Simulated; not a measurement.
# Collinear magnetic orders of GdZnPO

Does GdZnPO prefer parallel or opposed moments?

Program: an electronic-structure code. Level of theory: PBEsol with U = 6 eV on Gd f; plane-wave spin-polarised DFT, collinear, default PAW files, self-consistent single point. Results are calculated unless marked as measured.

## Step 1: Set-up

It takes space group R-3m (No. 166, trigonal). Conventional cell: a = 3.935 Å, b = 3.935 Å, c = 30.653 Å, α = 90.00°, β = 90.00°, γ = 120.00°. Nearest to Gd lie 4 O at 2.30 to 2.35 Å and 3 P at 3.03 Å. Nearest to Zn lie 4 P at 2.39 to 2.57 Å. P has 4 Zn at 2.39 to 2.57 Å and 3 Gd at 3.03 Å nearest. Nearest to O lie 4 Gd at 2.30 to 2.35 Å. Farther neighbours and most contacts between anions are not listed.

## Step 2: Order 1, typed as ferro ++

A self-consistent run from these starting moments shows which magnetic state they lead to.

All moments start parallel, the simplest order.

File input.yaml:

```yaml
crystal:
  lattice:
    - [1.9677440335, 1.1360775474, 10.2175061798]
    - [-1.9677440335, 1.1360775474, 10.2175061798]
    - [0.0, -2.2721550949, 10.2175061798]
  atoms:
    - { symbol: Gd, position: [0.380382, 0.380382, 0.380382], spin: 7.0 }
    - { symbol: Gd, position: [0.619618, 0.619618, 0.619618], spin: 7.0 }
    - { symbol: Zn, position: [0.803722, 0.803722, 0.803722] }
    - { symbol: Zn, position: [0.196278, 0.196278, 0.196278] }
    - { symbol: P, position: [0.112484, 0.112484, 0.112484] }
    - { symbol: P, position: [0.887516, 0.887516, 0.887516] }
    - { symbol: O, position: [0.694708, 0.694708, 0.694708] }
    - { symbol: O, position: [0.305292, 0.305292, 0.305292] }
magnetization:
  spin_polarized: true
kpoints:
  mp_grid: { grid: [10, 10, 10] }
hamiltonian:
  xc: pbesol
  hubbard:
    sites: [{ species: Gd, l: f, u_eff: 6.0 }]
    projectors: ortho-atomic
scf:
  occupations: { method: fermi_dirac, width: 0.1 }
checkpoint:
  write: ground.run
  compress: false
  write_wavefunctions: false
  write_every: 100000
```

Run with:

```bash
$ dft run input.yaml --threads 4 --pin off --max-ram 8192MiB --backend cpu --events-out ev --progress --plain --runs-dir out
```

Numbers of over 12 decimals in the logs are rounded to 6 here.

The log of the run:

```text
basis.fft_grid_basis auto: the FFT boxes are laid along the combinations [[1, 0, -1], [0, 1, -1], [0, 0, 1]] of the cell's own vectors, 3.935, 3.935 and 10.467 Å long. The dense box has 27×27×72 points. Along the cell's own vectors, as sized, it would have 72×72×72, 7.11 times as many. Of the 12 symmetry operations that the crystal satisfies within crystal.symmetry.tolerance (time reversal apart; of a slab, those tha [...]
Engine: dft, aarch64-unknown-linux-gnu
Pseudopotentials: kind: paw
Pseudopotential: Gd, paw, valence charge 18, recommended cutoff 420 eV (normal), Gd.paw
Pseudopotential: Zn, paw, valence charge 12, recommended cutoff 420 eV (normal), Zn.paw
Pseudopotential: P, paw, valence charge 5, recommended cutoff 420 eV (normal), P.paw
Pseudopotential: O, paw, valence charge 6, recommended cutoff 420 eV (normal), O.paw
Functional definition: PBEsol
  exchange = pbesol_x
  correlation = pbesol_c
Crystal: 8 atoms, lattice volume = 137.048 Å³
Basis set: ecut = 420 eV, 2699 PW (Γ), FFT grids on a1−a3, a2−a3, a3
Bands: 58, of which v1, the nominal top of the filled ones, is band 41 counted from 1 (40 counted from 0)
Symmetry: 12 space group operations
Space group: R-3m (ITA 166), of the structure as read, at distance tolerance 5.2e-5 Å
Magnetic group: BNS 166.97 (UNI 1327), of the structure as read, at distance tolerance 5.2e-5 Å
k-points: 116 of 1000
Non-local potential: Gd, projectors of the file, l = 0: 3, l = 1: 2, l = 2: 2, l = 3: 3
Non-local potential: Zn, projectors of the file, l = 0: 2, l = 1: 2, l = 2: 3, l = 3: 1
Non-local potential: P, projectors of the file, l = 0: 2, l = 1: 2, l = 2: 2
Non-local potential: O, projectors of the file, l = 0: 2, l = 1: 2, l = 2: 1
PAW form: soft (Blöchl's): semilocal exchange-correlation on the pseudo side does not see the compensation charge
PAW frozen core: Gd, regenerated for the run's functional, and the local potential with it (the file was generated under x = pbe(κ = 0.804, μ = 0.219515), c = pbe(β = 0.066725))
PAW frozen core: Zn, regenerated for the run's functional, and the local potential with it (the file was generated under x = pbe(κ = 0.804, μ = 0.219515), c = pbe(β = 0.066725))
PAW frozen core: P, regenerated for the run's functional, and the local potential with it (the file was generated under x = pbe(κ = 0.804, μ = 0.219515), c = pbe(β = 0.066725))
PAW frozen core: O, regenerated for the run's functional, and the local potential with it (the file was generated under x = pbe(κ = 0.804, μ = 0.219515), c = pbe(β = 0.066725))
PAW one-centre angular grid: Gd, 590 points (default); XC on 64 Gauss nodes
PAW one-centre angular grid: Zn, 590 points (default); XC on 64 Gauss nodes
PAW one-centre angular grid: P, 110 points (default); XC on 64 Gauss nodes
PAW one-centre angular grid: O, 110 points (default); XC on 64 Gauss nodes
Initial density: superposition of atomic densities (chi_scale 0.1, normalization cell, long waves kept whole (reshape's long-wave potential 1.93 eV rms))
Starting moments: Σ|m| = 14 μB on 2 of 8 sites
Initial wavefunctions: pseudopotential atomic-orbital guess
Functional: x = pbesol(κ = 0.804, μ = 0.123457), c = pbesol(β = 0.046)
SCF iter   1: F=—  HF=-27634.365757 eV  |F-HF|=—  |Δ(HF+E_count)|=         —  Δρ=7.39e-2 (↑7.39e-2 ↓6.72e-2)  dr2=7.00e1  dr2_m=6.18e-1  M=13.879 μB ∫|m|=14.187 μB  β_m=0.30  ethr=3.10e-3  ⟨swp⟩=9.2  Hψ=62400  notcnv=0  defer=8
Mixer restart at iter 1: flushing history
preconditioner: auto → Kerker (q_TF=auto, 2.504 Å⁻¹)  [metal: Δε(μ)=0.001 eV  Ē_g=11.931 eV  σ=0.100 eV  W_gap=0.00  n_scr=44 (ndim 8)  ℏωp=28.0 eV  f_vac=0.000  D(μ)=3.55/eV (n_scr^D=30)]
spin=Collinear: Kerker preconditioning applied to the charge; magnetization (m = ρ↑ − ρ↓) channel mixes plain (no charge-response kernel on spin).
SCF iter   2: F=—  HF=-27630.425480 eV  |F-HF|=—  |Δ(HF+E_count)|=    3.94e0  Δρ=2.97e-2 (↑2.31e-2 ↓2.97e-2)  dr2=1.25e1  dr2_m=4.62e-1  M=14.000 μB ∫|m|=14.189 μB  β_m=0.34  ethr=3.10e-3  ⟨swp⟩=3.9  Hψ=32606  notcnv=0  defer=225
preconditioner: auto → Resta (q_TF=auto, 2.504 Å⁻¹)  ε∞=6.3  [insulator: Δε(μ)=0.753 eV  Ē_g=12.188 eV  σ=0.100 eV  W_gap=0.94  n_scr=44 (ndim 8)  ℏωp=28.0 eV  f_vac=0.001  D(μ)=0.03/eV (n_scr^D=0)  ε∞_Penn≈6.3]
spin=Collinear: Resta preconditioning applied to the charge; magnetization (m = ρ↑ − ρ↓) channel mixes plain (no charge-response kernel on spin).
SCF iter   3: F=—  HF=-27629.969976 eV  |F-HF|=—  |Δ(HF+E_count)|=   4.56e-1  Δρ=1.96e-2 (↑1.53e-2 ↓1.96e-2)  dr2=6.63e0  dr2_m=2.04e-1  M=14.000 μB ∫|m|=14.235 μB  β_m=0.33  ethr=3.10e-3  ⟨swp⟩=3.8  Hψ=25219  notcnv=0  defer=507
SCF iter   4: F=—  HF=-27629.407333 eV  |F-HF|=—  |Δ(HF+E_count)|=   5.63e-1  Δρ=8.29e-3 (↑6.31e-3 ↓8.29e-3)  dr2=1.91e0  dr2_m=1.56e-2  M=14.000 μB ∫|m|=14.273 μB  β_m=0.53  ethr=3.10e-3  ⟨swp⟩=4.3  Hψ=24463  notcnv=0  defer=518
SCF iter   5: F=—  HF=-27629.000077 eV  |F-HF|=—  |Δ(HF+E_count)|=   4.07e-1  Δρ=4.26e-3 (↑4.18e-3 ↓4.26e-3)  dr2=1.90e-1  dr2_m=4.64e-3  M=14.000 μB ∫|m|=14.297 μB  β_m=0.68  ethr=2.32e-3  ⟨swp⟩=4.5  Hψ=24250  notcnv=0  defer=850
SCF iter   6: F=—  HF=-27628.982409 eV  |F-HF|=—  |Δ(HF+E_count)|=   1.77e-2  Δρ=2.37e-3 (↑2.37e-3 ↓2.33e-3)  dr2=4.94e-2  dr2_m=1.76e-4  M=14.000 μB ∫|m|=14.296 μB  β_m=0.61  ethr=2.31e-4  ⟨swp⟩=4.0  Hψ=25038  notcnv=0  defer=679
SCF iter   7: F=—  HF=-27628.968483 eV  |F-HF|=—  |Δ(HF+E_count)|=   1.39e-2  Δρ=7.80e-4 (↑7.80e-4 ↓7.10e-4)  dr2=8.76e-3  dr2_m=1.29e-5  M=14.000 μB ∫|m|=14.297 μB  β_m=0.64  ethr=6.03e-5  ⟨swp⟩=2.3  Hψ=22107  notcnv=0  defer=640
SCF iter   8: F=—  HF=-27628.967563 eV  |F-HF|=—  |Δ(HF+E_count)|=   9.20e-4  Δρ=4.12e-4 (↑3.47e-4 ↓4.12e-4)  dr2=1.08e-3  dr2_m=2.07e-5  M=14.000 μB ∫|m|=14.299 μB  β_m=0.75  ethr=1.07e-5  ⟨swp⟩=2.3  Hψ=21921  notcnv=0  defer=641
SCF iter   9: F=—  HF=-27628.967605 eV  |F-HF|=—  |Δ(HF+E_count)|=   4.14e-5  Δρ=8.34e-5 (↑8.34e-5 ↓7.58e-5)  dr2=5.53e-5  dr2_m=3.61e-7  M=14.000 μB ∫|m|=14.298 μB  β_m=0.87  ethr=1.32e-6  ⟨swp⟩=3.0  Hψ=20214  notcnv=0  defer=471
SCF iter  10: F=—  HF=-27628.967644 eV  |F-HF|=—  |Δ(HF+E_count)|=   3.94e-5  Δρ=4.80e-5 (↑3.53e-5 ↓4.80e-5)  dr2=1.25e-5  dr2_m=1.11e-7  M=14.000 μB ∫|m|=14.298 μB  β_m=0.91  ethr=6.75e-8  ⟨swp⟩=2.0  Hψ=23101  notcnv=0  defer=471
SCF iter  11: F=—  HF=-27628.967647 eV  |F-HF|=—  |Δ(HF+E_count)|=   3.51e-6  Δρ=3.23e-5 (↑3.23e-5 ↓2.70e-5)  dr2=3.91e-6  dr2_m=2.38e-8  M=14.000 μB ∫|m|=14.299 μB  β_m=0.79  ethr=1.52e-8  ⟨swp⟩=2.0  Hψ=21121  notcnv=0  defer=471
SCF iter  12: F=—  HF=-27628.967647 eV  |F-HF|=—  |Δ(HF+E_count)|=   2.74e-7  Δρ=7.19e-6 (↑7.19e-6 ↓5.48e-6)  dr2=2.00e-7  dr2_m=1.17e-8  M=14.000 μB ∫|m|=14.299 μB  β_m=0.75  ethr=4.77e-9  ⟨swp⟩=2.0  Hψ=21045  notcnv=0  defer=471
iter 13 met the thresholds in force, and the SCF goes on: an eigenvalue changes by 0.73 meV, over its tolerance of 0.50 meV (output.eigenvalues, Limitations)
SCF iter  13: F=-27628.967647 eV  HF=-27628.967647 eV  |F-HF|=3.57e-8  |Δ(HF+E_count)|=   6.96e-8  Δρ=3.18e-6 (↑2.65e-6 ↓3.18e-6)  dr2=5.91e-8  dr2_m=7.15e-10  M=14.000 μB ∫|m|=14.299 μB  β_m=0.71  ethr=1.22e-10  ⟨swp⟩=12.8  Hψ=67093  notcnv=0
SCF iter  14: F=-27628.967647 eV  HF=-27628.967647 eV  |F-HF|=2.92e-9  |Δ(HF+E_count)|=   2.31e-9  Δρ=1.15e-6 (↑1.09e-6 ↓1.15e-6)  dr2=7.49e-9  dr2_m=2.52e-10  M=14.000 μB ∫|m|=14.299 μB  ethr=7.20e-11  ⟨swp⟩=1.0  Hψ=36470  notcnv=0
SCF 1 converged in 14 iterations: F = -27628.967647 eV  dr2 = 7.49e-9
  greatest PAW one-centre occupation: 0.998 electrons in one spin orbital (limit 2), on the Gd atom at site 1 (counted from 0), in its partial waves of l = 0
SCF converged after 14 iterations
an eigenvalue changed by more than its tolerance at an iteration that met the thresholds in force, so the SCF went on 1 time: the last check found none over its tolerance
Magnetization: 14.0001 μB (48.0001 up, 33.9999 down)
Absolute magnetization: 14.2993 μB (∫|ρ↑−ρ↓|, with the PAW one-centre terms)
Spin contamination: 0.0188 ħ² per cell (⟨S²⟩ above its minimum at these occupations)
Per-site moments (μB) at R_I (Å): [(6.859110, 0.949450), (6.859110, 0.949450), (-0.00380607, 0.987415), (-0.00380607, 0.987415), (-0.014823, 0.987415), (-0.014823, 0.987415), (-0.041791, 0.949450), (-0.041791, 0.949450)]
Free energy (F): -27628.967647 eV
Harris-Foulkes:  -27628.967647 eV  (|F-HF|=2.92e-9)
Internal energy: -27628.967279 eV  (E = F + TS)
E sigma→0 (E₀):  -27628.967463 eV
Entropy (-TS):   -0.000368 eV (-0.046 meV/atom)
Fermi energy:    11.594074 eV
--- Per-component energies (eV) ---
  E_band       = 22.745265
  E_kinetic    = 1561.621855
  E_local      = -8751.625197  (includes V_loc(G=0)·N_el)
  E_nonlocal   = 1968.925538
  E_hartree    = 3645.312778
  E_xc         = -1007.646480
  E_vxc        = -924.986516  (∫ρ·V_xc dr)
  E_hubbard    = 0.383860  (on-site DFT+U / exact-exchange correction)
  E_vhub       = -41.522580  (the Hubbard potential's part of the band-sum identity)
  E_paw        = -17681.611240  (= ΣΔE_a)
  E_vpaw       = -1080.297988  (= ΣTr[D̂ρ^β])
  E_aug_tail   = 0.004147  (compensation charges beyond the density's cutoff)
  E_ewald      = -7367.412359
  E_core_change = 3.079819  (= ΣΔE_core)
  E_smearing   = -0.000368  (= −TS)
  E_closure    = -0.000000  (closes the sum)
  Σ components = -27628.967647   (vs F -27628.967647, Δ=0.00e0)
Occupation matrices written to <dir>
```

It took 71 s on 4 threads of Arm Neoverse V1, shared host; peak memory 1.7 GiB.

Site moment by atom:

```
atom  site moment (μB)
 Gd1              6.86
 Gd2              6.86
 Zn3              0.00
 Zn4              0.00
  P5             -0.01
  P6             -0.01
  O7             -0.04
  O8             -0.04
```

The run ends ferromagnetic, with moments up to 6.86 μB.

## Step 3: Start 2: antiferro +−

Opposed moments come next; the k mesh has the same density, so that energies compare.

Changes to input.yaml since step 2:

```diff
@@ -7,3 +7,3 @@
     - { symbol: Gd, position: [0.380382, 0.380382, 0.380382], spin: 7.0 }
-    - { symbol: Gd, position: [0.619618, 0.619618, 0.619618], spin: 7.0 }
+    - { symbol: Gd, position: [0.619618, 0.619618, 0.619618], spin: -7.0 }
     - { symbol: Zn, position: [0.803722, 0.803722, 0.803722] }
@@ -30 +30,6 @@
   write_every: 100000
+output:
+  write_density: true
+  write_potential: true
+  elf: true
+  volumetric_format: npy
```

The log of the run:

```text
[...]
Crystal: 8 atoms, lattice volume = 137.048 Å³
Basis set: ecut = 420 eV, 2699 PW (Γ), FFT grids on a1−a2, a2, −a2+a3
Bands: 58, of which v1, the nominal top of the filled ones, is band 41 counted from 1 (40 counted from 0)
Symmetry: 6 space group operations
[...]
k-points: 116 of 1000 (time reversal used)
[...]
Starting moments: Σ|m| = 14 μB on 2 of 8 sites
Starting magnetic order: antiferromagnet; an inversion exchanges its spin sublattices: spin-degenerate at every k-point
[...]
SCF iter   1: F=—  HF=-27634.388462 eV  |F-HF|=—  |Δ(HF+E_count)|=         —  Δρ=7.04e-2 (↑7.04e-2 ↓7.04e-2)  dr2=6.96e1  dr2_m=6.05e-1  M=0.000 μB ∫|m|=14.146 μB  β_m=0.30  ethr=3.10e-3  ⟨swp⟩=7.8  Hψ=62848  notcnv=0  defer=320
[...]
SCF iter  13: F=-27628.970369 eV  HF=-27628.970369 eV  |F-HF|=2.51e-8  |Δ(HF+E_count)|=   8.55e-8  Δρ=3.37e-6 (↑3.16e-6 ↓3.37e-6)  dr2=7.54e-8  dr2_m=3.33e-10  M=0.000 μB ∫|m|=14.260 μB  ethr=1.22e-10  ⟨swp⟩=14.2  Hψ=69601  notcnv=0
SCF 1 converged in 13 iterations: F = -27628.970369 eV  dr2 = 7.54e-8
[...]
SCF converged after 13 iterations
Magnetization: 0.0000 μB (41.0000 up, 41.0000 down)
Absolute magnetization: 14.2620 μB (∫|ρ↑−ρ↓|, with the PAW one-centre terms)
[...]
Per-site moments (μB) at R_I (Å): [(6.860078, 0.949450), (-6.860078, 0.949450), (-0.00237601, 0.987415), (0.00237599, 0.987415), (-0.011293, 0.987415), (0.011293, 0.987415), (-0.020091, 0.949450), (0.020091, 0.949450)]
Free energy (F): -27628.970369 eV
[...]
Internal energy: -27628.970082 eV  (E = F + TS)
E sigma→0 (E₀):  -27628.970225 eV
Entropy (-TS):   -0.000287 eV (-0.036 meV/atom)
Fermi energy:    11.625096 eV
[...]
--- Band table (eV; the first three rows and the last of 232) ---
  k-point 0 ↑: bands = [... 37 lower, 10.3830, 10.3830, 11.0040, 11.0040, 12.3230, 12.5447, 13.5393, 13.5831, ... 13 higher]
  k-point 1 ↑: bands = [... 37 lower, 10.1205, 10.1507, 10.3544, 10.8367, 12.5286, 12.9810, 13.6061, 13.7869, ... 13 higher]
  k-point 2 ↑: bands = [... 37 lower, 9.1938, 9.5921, 10.0533, 10.4557, 12.8553, 13.2119, 13.6372, 14.0811, ... 13 higher]
  k-point 115 ↓: bands = [... 37 lower, 10.3588, 10.3588, 11.0682, 11.0682, 12.4195, 12.9962, 13.5138, 13.5138, ... 13 higher]
Occupation matrices written to <dir>
```

It took 1.8 min on 4 threads; peak memory 1.7 GiB.

Site moment by atom:

```
atom  site moment (μB)
 Gd1              6.86
 Gd2             -6.86
 Zn3              0.00
 Zn4              0.00
  P5             -0.01
  P6              0.01
  O7             -0.02
  O8              0.02
```

The run ends antiferromagnetic, with moments up to 6.86 μB, 0.340 meV an atom below the first run in free energy.

Spin density in the ac plane of the conventional cell at fractional y = 0.333, with atoms of Gd and Zn and P and O within 0.2 Å of it.

Ten even steps from '_' (-5.37 × 1e0 e/Å³) to '@' (7.07 × 1e0 e/Å³), each cell a mean:
```
==============--::..::--====
==============--..__..--====
============================
============================
============================
============================
==============++##@@%%++====
================++++++======
============================
============================
============================
============================
============================
============================
============================
============================
============================
============================
============================
============================
============================
============================
============================
============================
```
Columns run along a (3.9 Å), rows up along c (30.7 Å), edges of the conventional cell, whose origin can differ from the input's. Atoms in or near the plane, at fractional coordinates: Gd at (0.67, 0.71), Gd at (0.67, 0.95), Zn at (0.67, 0.14), Zn at (0.67, 0.53), P at (0.67, 0.45), P at (0.67, 0.22), O at (0.67, 0.03), O at (0.67, 0.64).

Valence density in the ac plane of the conventional cell at fractional y = 0.333, with atoms of Gd and Zn and P and O within 0.2 Å of it. It is the smooth field of the valence electrons, not physical close to the nuclei.

Ten steps, logarithmic in the rise over the least value, from '_' (0 e/Å³) to '@' (17 e/Å³), each cell a mean:
```
............::++**##**++--..
..______....--++######**==::
..::::::......____________..
............________________
....::::....______________..
..::::::......____..______..
..______....--**##%%%%**==::
............::==++****==--..
............::==**##**++--..
................::::::......
..............::==++==::....
............::==%%@@%%++::..
............::::::::::::::..
....__......::--::::::--::::
............__..........__..
..........__________________
....::....__________________
............................
..........::::--::::::----::
..............::::::::::....
............::==%%@@%%++--..
................::----::....
..............::--==--::....
____..____..::==**##**++--..
```
Columns run along a (3.9 Å), rows up along c (30.7 Å), edges of the conventional cell, whose origin can differ from the input's. Atoms in or near the plane, at fractional coordinates: Gd at (0.67, 0.71), Gd at (0.67, 0.95), Zn at (0.67, 0.14), Zn at (0.67, 0.53), P at (0.67, 0.45), P at (0.67, 0.22), O at (0.67, 0.03), O at (0.67, 0.64).

ELF in the ac plane of the conventional cell at fractional y = 0.333, with atoms of Gd and Zn and P and O within 0.2 Å of it. It is the smooth field of the valence electrons, not physical close to the nuclei.

Ten even steps from '_' (0.02) to '@' (0.79), each cell a mean:
```
..--==--....--**##**##**==..
..::::::..::==##%%######++::
##%%%%%%##++--..______..::++
----------::..__________..::
--========--::__________..--
**##%%%%##++--..........::==
....::::..::++%%%%##%%%%**::
..--==--....::++**##**++--..
........__::**@@@@##%%@@##--
..::::::......--======--::..
####%%%%##++--::........::==
--======--::::..______..::::
--::::::--++**##******####++
++::..::==##@@%%++====%%@@%%
........__..::==++**++==::..
..........__________________
..........__________________
............--++**####++--::
++--::::++%%@@%%==--==##@@@@
--::..::::==++************==
====++====--::..______..::::
**######**++--..........::==
..::::::....::==++++++==--..
____....__::**%%%%##%%%%##--
```
Columns run along a (3.9 Å), rows up along c (30.7 Å), edges of the conventional cell, whose origin can differ from the input's. Atoms in or near the plane, at fractional coordinates: Gd at (0.67, 0.71), Gd at (0.67, 0.95), Zn at (0.67, 0.14), Zn at (0.67, 0.53), P at (0.67, 0.45), P at (0.67, 0.22), O at (0.67, 0.03), O at (0.67, 0.64).

(Part 1 of 2 ends here.)

[Logs and program files are shortened in this print: banners, set-up blocks, solver, clock and traceback lines can be left out without a mark of their own.]

[Logs are printed without paths, hosts, clocks, repeated set-up lines and the standing remarks that a program may print on its own settings, such as how far it seeks lower states.]

[Hosts, paths, dates, database ids (printed as entryN), source tags and the programs' standing remarks are cut or masked in the printed files.]

[Where a cell is said to come from a database of computed structures, the database is the Materials Project.]
